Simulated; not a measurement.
# H_O (−1) in a 72-atom cell of SnO2 (P4_2/mnm), part 2 of 2

Aim: the structure, spin and electronic states of H_O in SnO2 (P4_2/mnm) with charge −1. The model is a cell of 72 host atoms with 1 O taken out and 1 H put in.

Plane-wave PAW DFT, r2SCAN; relaxation and single points of a defect supercell at fixed charge in a uniform background.

So far: The starting structure; Relaxation, r2SCAN.

### Step 3. Single point on the relaxed structure

Level of this step: plane-wave PAW DFT, r2SCAN; single point of a charged defect supercell on the structure relaxed with r2SCAN; PAW set soft_1.

The relaxed structure is kept and the sampling changed to a 2×2×2 shifted mesh. This run also reports how far each state near the gap is spread, and the spin density at the nuclei.

The sampling is now a 2×2×2 shifted mesh.

qm1_M2.point/input.yaml

```yaml
crystal:
  checkpoint: "../qm1_M2.relax.run"
  host: checkpoint
total_charge: -1
basis:
  ecutwfc: 500
  xc_grid: 2
hamiltonian:
  xc: r2scan
  pseudopotentials: { kind: paw, paw: { folder: soft_1 } }
kpoints:
  mp_grid: { grid: [2, 2, 2], shift: [0.5, 0.5, 0.5] }
magnetization:
  spin_polarized: true
  initial_magnetization: 2
  spin_locking: { lock_magnetization: hard }
scf:
  occupations: { method: fermi_dirac, width: 0.01 }
  max_iter: 100
output:
  forces: true
  eigenvalues: true
  charged_corrections:
    epsilon: [4.6, 4.6, 4.91]
    static_epsilon: [13.48, 13.48, 10.42]
    defect_position: [0.402971, 0.597029, 0.5]
  eigenstates: { localisation: true }
  populations: true
  efg: {}
checkpoint:
  read: "../qm1_M2.relax.run"
  write: "../qm1_M2.point.run"
  compress: false
  write_wavefunctions: false
  write_every: 100000
```

Started as:

```
$ dft run input.yaml --threads 4 --pin off --max-ram 15073MiB --backend cpu --events-out ev --progress --plain --runs-dir out
```

Numbers of over 12 decimals in the logs are rounded to 6 here.

Output:

```text
[...]
crystal.checkpoint: the structure is that of <dir>, a `relax` run, at its step 6: its result, under r2scan at a charge of -1 e; 72 atoms read, 0 with a starting moment; crystal.structure_sha256 for this input is
Sn: output.efg is read without spin–orbit coupling, which moves field gradients at and beside such atoms by some per cent and up to a factor of two; PAW files take it under magnetization.noncollinear and magnetization.spin_orbit
[...]
Crystal: 72 atoms, lattice volume = 869.415 Å³
Basis set: ecut = 500 eV, 22119 PW (Γ), exchange–correlation on 144×144×144 points (8 copies of the dense FFT grid, shifted against one another)
Bands: 383, of which v1, the nominal top of the filled ones, is band 310 counted from 1 (309 counted from 0)
Symmetry: 1 space group operations
[...]
k-points: 4 of 8 (time reversal used)
[...]
Stability of the state it starts from, as read at its close in the collinear treatment: not read, because the mixer in use, unlike msr1, does not test its closes by its own steps (another_mixer); its run was given moments
Starting moments: Σ|m| = 2 μB on 72 of 72 sites; this step starts from the density that it was given
[...]
SCF iter  10: F=-171663.588175 eV  HF=-171663.588175 eV  |F-HF|=4.05e-9  |Δ(HF+E_count)|=   3.82e-8  Δρ=7.82e-7 (↑7.81e-7 ↓7.82e-7)  dr2=1.42e-8  dr2_τ=1.07e-10  dr2_m=8.67e-11  M=2.000 μB ∫|m|=2.117 μB  ethr=9.02e-12  ⟨swp⟩=3.9  Hψ=8263  notcnv=0
SCF 1 converged in 10 iterations: F = -171663.588175 eV  dr2 = 1.42e-8
[...]
this state was not tested for a lower state beside it, because the mixer in use, unlike msr1, does not test its closes by its own steps (another_mixer; see scf.mixing.algorithm and scf.lower_state_search)
SCF converged after 10 iterations
Magnetization: 2.0000 μB (311.0000 up, 309.0000 down)
Absolute magnetization: 2.0980 μB (∫|ρ↑−ρ↓|, with the PAW one-centre terms)
[...]
Per-site moments (μB) at R_I (Å): [(0.00968407, 0.846587), (0.00820597, 0.848859), (0.011957, 0.846587), [... 69 left out ...]
Free energy (F): -171663.588175 eV
[...]
Internal energy: -171663.588175 eV  (E = F + TS)
E sigma→0 (E₀):  -171663.588175 eV
Fermi energy:    11.990403 (↑ 12.439277, ↓ 10.220211) eV
[...]
--- Forces (eV/Å), atoms counted from 1 ---
  atom   1  Sn     0.02538753     0.02485777     0.00731161
  atom   2  Sn     0.01166034    -0.00991700     0.00096301
  [... 9 atoms left out ...]
  atom  12  O     -0.06884350    -0.10465191    -0.04424068
  [... 5 atoms left out ...]
  atom  18  O     -0.06737176    -0.05992538    -0.00411020
  [... 6 atoms left out ...]
  atom  25  Sn     0.03506967    -0.03000019    -0.00207471
  [... 2 atoms left out ...]
  atom  28  H      0.02995730    -0.03195222     0.00156973
  [... 7 atoms left out ...]
  atom  36  O      0.00224015     0.01451055    -0.00512157
  [... 8 atoms left out ...]
  atom  45  O      0.06757232    -0.06411761     0.00045876
  [... 16 atoms left out ...]
  atom  62  Sn    -0.05204273     0.06155704     0.00124213
  [... 2 atoms left out ...]
  atom  65  O      0.06344876     0.06473929     0.00522619
  [... 2 atoms left out ...]
  atom  68  Sn    -0.06238108     0.05069117    -0.00258646
  [... 2 atoms left out ...]
  atom  71  O      0.09640152     0.07224989     0.03368654
  [... 1 atom left out ...]
  max |Σ_I F_I| component: 9.03e-4 eV/Å
--- PAW observables at the nuclei: V_zz in 10²¹ V/m², potentials from the cell's mean, atoms counted from 1 ---
  [... 22 lines on atoms farther from the defect left out ...]
  atom  12  O  V_zz =   -10.324512   η = 0.2118   by run symmetry: allowed
            electrostatic potential = -626.931665 V   contact ρ = 2156.134079 e/Å³   contact ρ_s (e/Å³): all electrons +0.839254, valence +0.847123
  [... 10 lines on atoms farther from the defect left out ...]
  atom  18  O  V_zz =   -10.308130   η = 0.2091   by run symmetry: allowed
[...]
atom  25  Sn V_zz =    +8.793423   η = 0.6347   by run symmetry: allowed
[...]
atom  28  H  V_zz =    -0.325910   η = 0.5940   by run symmetry: allowed
[...]
atom  36  O  V_zz =    -9.846019   η = 0.2562   by run symmetry: allowed
[...]
atom  45  O  V_zz =   -10.793997   η = 0.0529   by run symmetry: allowed
[...]
atom  62  Sn V_zz =    +8.851615   η = 0.2009   by run symmetry: allowed
[...]
atom  65  O  V_zz =   -10.308899   η = 0.2079   by run symmetry: allowed
[...]
atom  68  Sn V_zz =    +8.888834   η = 0.2023   by run symmetry: allowed
[...]
atom  71  O  V_zz =   -10.323301   η = 0.2116   by run symmetry: allowed
[...]
F Makov-Payne    = n/a  (the rows are of the electrons' constant alone; dft place-levels tells what screens the charge)
[...]
--- Band table (eV; the first three rows and the last of 8) ---
[...]
[... further k-points left out ...]
--- Löwdin populations: 72 sites ---
  site symbol       q [e]    m [muB]
     0     Sn     12.1766     0.0310
     1     Sn     12.1701     0.0265
  [... 9 atoms left out ...]
    11      O      6.8661     0.0256
  [... 5 atoms left out ...]
    17      O      6.8664     0.0256
  [... 6 atoms left out ...]
    24     Sn     12.4678     0.2896
  [... 2 atoms left out ...]
    27      H      1.2294    -0.0149
  [... 7 atoms left out ...]
    35      O      6.8691     0.0512
  [... 8 atoms left out ...]
    44      O      6.8587     0.0659
  [... 16 atoms left out ...]
    61     Sn     12.3391     0.1554
  [... 2 atoms left out ...]
    64      O      6.8664     0.0256
  [... 2 atoms left out ...]
    67     Sn     12.3391     0.1557
  [... 2 atoms left out ...]
    70      O      6.8661     0.0256
  [... 1 atom left out ...]
  spilling = 0.005059 (of n_electrons = 620.000000)
```

Wall time 6 min (4 threads of Arm Neoverse V2, shared host); peak memory 8 GiB.

Reading the cycles: dr2 is the Hartree energy of the density residual (eV), the measure of convergence; HF is the Harris–Foulkes estimate of the energy, which meets the free energy F at convergence.

Under r2SCAN at a 2×2×2 shifted mesh the largest force component on this structure is 0.10 eV/Å, so it isn't at rest in these settings.

States next to the filling edge at the first k-point, on the run's own zero (eigenstates.tsv). The participation number counts the atoms that a state is spread over, of 72; bands count from 0.

| spin | band | energy (eV) | occupation | participation | largest share on | share |
| --- | --- | --- | --- | --- | --- | --- |
| down | 303 | 8.271 | 1.00 | 37.1 | O66 | 0.05 |
| down | 304 | 8.314 | 1.00 | 34.0 | O36 | 0.07 |
| down | 305 | 8.358 | 1.00 | 31.7 | O5 | 0.07 |
| down | 306 | 8.387 | 1.00 | 33.3 | O36 | 0.06 |
| down | 307 | 8.410 | 1.00 | 30.2 | O30 | 0.07 |
| down | 308 | 8.706 | 1.00 | 46.4 | O3 | 0.03 |
| down | 309 | 11.837 | 0.00 | 68.3 | Sn1 | 0.02 |
| down | 310 | 12.451 | 0.00 | 19.6 | Sn25 | 0.14 |
| down | 311 | 12.862 | 0.00 | 18.6 | Sn68 | 0.12 |
| down | 312 | 13.496 | 0.00 | 62.8 | Sn26 | 0.03 |
| down | 313 | 13.728 | 0.00 | 62.8 | Sn2 | 0.04 |
| up | 305 | 8.325 | 1.00 | 30.0 | O5 | 0.08 |
| up | 306 | 8.354 | 1.00 | 32.3 | O36 | 0.06 |
| up | 307 | 8.374 | 1.00 | 30.1 | O30 | 0.06 |
| up | 308 | 8.675 | 1.00 | 46.2 | O3 | 0.03 |
| up | 309 | 11.753 | 1.00 | 63.6 | H28 | 0.04 |
| up | 310 | 11.955 | 1.00 | 16.7 | Sn25 | 0.16 |
| up | 311 | 12.626 | 0.00 | 15.8 | Sn68 | 0.13 |
| up | 312 | 13.421 | 0.00 | 62.5 | Sn20 | 0.03 |
| up | 313 | 13.620 | 0.00 | 58.2 | Sn2 | 0.04 |
| up | 314 | 13.675 | 0.00 | 57.9 | Sn8 | 0.03 |
| up | 315 | 14.030 | 0.00 | 60.9 | Sn1 | 0.03 |

Under r2SCAN at the first k-point of a 2×2×2 shifted mesh, the highest filled state is spin up, spread over 17 of 72 atoms, and the lowest empty one, 0.12 eV below it, is spin down, spread over 68 of 72 atoms.

Valence electrons by atom (Löwdin), nearest atoms first, with the excess over far atoms of the same element, which can also hold differences between inequivalent host sites (the log counts sites from 0):

| atom | distance from the centre (Å) | electrons | excess |
| --- | --- | --- | --- |
| H28 | 0.09 | 1.229 | - |
| Sn25 | 2.08 | 12.468 | 0.295 |
| Sn68 | 2.11 | 12.339 | 0.167 |
| Sn62 | 2.11 | 12.339 | 0.167 |
| O45 | 2.66 | 6.859 | -0.011 |
| O71 | 2.88 | 6.866 | -0.004 |
| O65 | 2.89 | 6.866 | -0.003 |
| O12 | 2.90 | 6.866 | -0.004 |

The largest moments in the atoms' spheres: Sn25 0.07, O45 0.07, O35 0.05, O36 0.05, O30 0.05, O29 0.05 μB.

Contact couplings A = (2/3) μ0 ge μB gN μN ρs / (2S h), for each element's most abundant magnetic isotope:

| atom | isotope | distance from the centre (Å) | contact spin density (e/Å³) | A (MHz) |
| --- | --- | --- | --- | --- |
| Sn25 | 119Sn | 2.08 | 47.2 | -5865.0 |
| Sn68 | 119Sn | 2.11 | 23.3 | -2898.1 |
| Sn62 | 119Sn | 2.11 | 23.3 | -2891.3 |
| Sn43 | 119Sn | 4.72 | 7.45 | -925.0 |
| Sn56 | 119Sn | 4.97 | 7.36 | -913.6 |
| Sn67 | 119Sn | 4.82 | 6.51 | -808.7 |
| Sn1 | 119Sn | 4.83 | 6.51 | -807.9 |
| Sn13 | 119Sn | 4.83 | 6.40 | -794.7 |
| Sn55 | 119Sn | 4.82 | 6.40 | -794.7 |
| Sn31 | 119Sn | 3.80 | 6.24 | -775.1 |

### Step 4. What came out

| Item | Value |
| --- | --- |
| charge | −1 |
| total moment | 2.00 μB, locked in the input |
| energy over the lowest state of this charge, uncorrected | 0.54 eV |
| energy gained in the first finished relaxation of this state as set up | 1.78 eV, from the randomly displaced start |
| largest displacement from the ideal sites | 0.10 Å |
| neighbours of H28 | Sn 1.99, Sn 2.17, Sn 2.18, O 2.76, O 2.89, O 2.90, O 2.90, O 2.90, O 2.93, O 2.93, O 2.94, O 2.94 Å |
| move of H28 off its site | 0.10 Å |
| highest filled state at the first k-point | spin up, spread over 17 of 72 atoms |
| lowest empty state at the first k-point | 0.12 eV below it, spin down, spread over 68 of 72 atoms |
| largest contact hyperfine coupling | -5865 MHz (119Sn, Sn25) |

What this shows: At charge −1 the cell relaxes by 1.78 eV from its start (a figure that depends in part on that start) in its first finished relaxation; after the last one (r2SCAN) atoms stand up to 0.10 Å from the ideal sites; at the first k-point the highest filled state is spread over 17 of 72 atoms and the lowest empty one lies 0.12 eV below it. Another run of this charge, with another spin or start, lies 0.54 eV lower under r2SCAN at a 2×2×2 shifted mesh, so this is not the ground state. The energy fell by 1.778 eV from the randomly displaced start; against the sites as typed, H28 ends farthest off, by 0.10 Å, once the mean shift is taken out. What this leaves open: r2SCAN makes the gap too small and tends to spread out bound carriers; spin–orbit coupling, which can matter with heavy atoms, is left out; force components of up to 0.10 eV/Å remain in a run at the final settings.

[Logs are printed without paths, hosts, clocks, repeated set-up lines and the standing remarks that a program may print on its own settings, such as how far it seeks lower states.]

[Hosts, paths, dates, database ids (printed as entryN), source tags and the programs' standing remarks are cut or masked in the printed files.]

[A defect's name tells the site on which it was built; relaxed atoms can leave that site.]

[For some hosts the program warned that the k-mesh of the response run may be too coarse for force constants and the static dielectric constant; such warnings are not shown here.]
